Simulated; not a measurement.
# LiBr (Fm-3m): vibrational entropy S against temperature, fitted and tested on a withheld row

System: LiBr (Fm-3m), 1 Li and 1 Br in the cell. Cell as run: a = 3.897, b = 3.897, c = 3.897 Å, angles 60.0, 60.0, 60.0°, 2 atoms. From the study “Lattice dynamics of LiBr (Fm-3m)”.

Method: DFT PBE, scalar-relativistic, plane waves, PAW. Settings shared by all rows: cutoff 420 eV, 8×8×8 k-mesh, 4×4×4 q-mesh, fixed occupations. Without the field, the optical modes at Γ form one degenerate level at 141 cm⁻¹. With the macroscopic field of the longitudinal modes the top of the zone-centre spectrum lies at 321 cm⁻¹, against 141 cm⁻¹ without it. These are harmonic frequencies at zero temperature: anharmonic shifts, linewidths and thermal expansion are left out.

Harmonic thermodynamic functions per atom, from the density of states. Interpolated from a 4×4×4 q mesh.

Results; the value marked ? is withheld:

```csv
temperature (K),vibrational entropy S (J/mol-atom/K)
0,0.00
50,5.35
100,15.08
200,29.34
300,?
400,45.72
500,51.17
600,55.65
700,59.46
800,62.76
900,65.68
1000,68.30
```

What vibrational entropy S should the row at temperature = 300 K hold? Fit a suitable law to the other rows.

**Law.** At high temperature the harmonic entropy is S = 3R [ln(T/θ₀) + 1] + b/T², with kθ₀ the geometric mean of ħω, so S − 3R ln T is a straight line in 1/T² (3R = 24.943 J/(mol K), T in K). Only rows from 300 K up are used. In symbols, S − 3R ln T = c0 + c1 (10⁴/T²), with vibrational entropy S in J/mol-atom/K.

**Fit.** Least squares on 7 rows: the means are 0.026951 for 10⁴/T² and -103.915 for S − 3R ln T; the sums about the means are Sxx = 0.00210642 and Sxy = 0.0111637. So c1 = Sxy/Sxx = 5.2999 and c0 = -103.915 − c1 × 0.026951 = -104.058.

```csv
temperature (K),10⁴/T²,S − 3R ln T,computed,fit,computed − fit
400,0.0625,-103.7275,45.72,45.721,-0.001
500,0.04,-103.8435,51.17,51.167,0.003
600,0.027778,-103.9112,55.65,55.650,0.000
700,0.020408,-103.9462,59.46,59.456,0.004
800,0.015625,-103.9769,62.76,62.762,-0.002
900,0.012346,-103.9949,65.68,65.682,-0.002
1000,0.01,-104.0029,68.30,68.298,0.002
```

The intercept is 3R (1 − ln θ₀), so θ₀ = exp(1 − c0/3R) = 176 K, or 122 cm⁻¹.

**Prediction.** At temperature = 300 K, 10⁴/T² = 0.11111, the fit gives S − 3R ln T = -103.4691, so the law predicts 38.803 J/mol-atom/K. The computed value is 38.79 J/mol-atom/K, 0.013 below the prediction (under 0.1 % of it). The row lies beyond the fitted rows, so this is an extrapolation.

Cost of the run (DFPT phonons, PBE, LiBr, 2 atoms, k-mesh 8×8×8, cutoff 420 eV, q-mesh 4×4×4): 33 s of wall time on 4 threads of Arm Neoverse V2, shared host.

[Logs are printed without paths, hosts, clocks, repeated set-up lines and the standing remarks that a program may print on its own settings, such as how far it seeks lower states.]

[Hosts, paths, dates, database ids (printed as entryN), source tags and the programs' standing remarks are cut or masked in the printed files.]
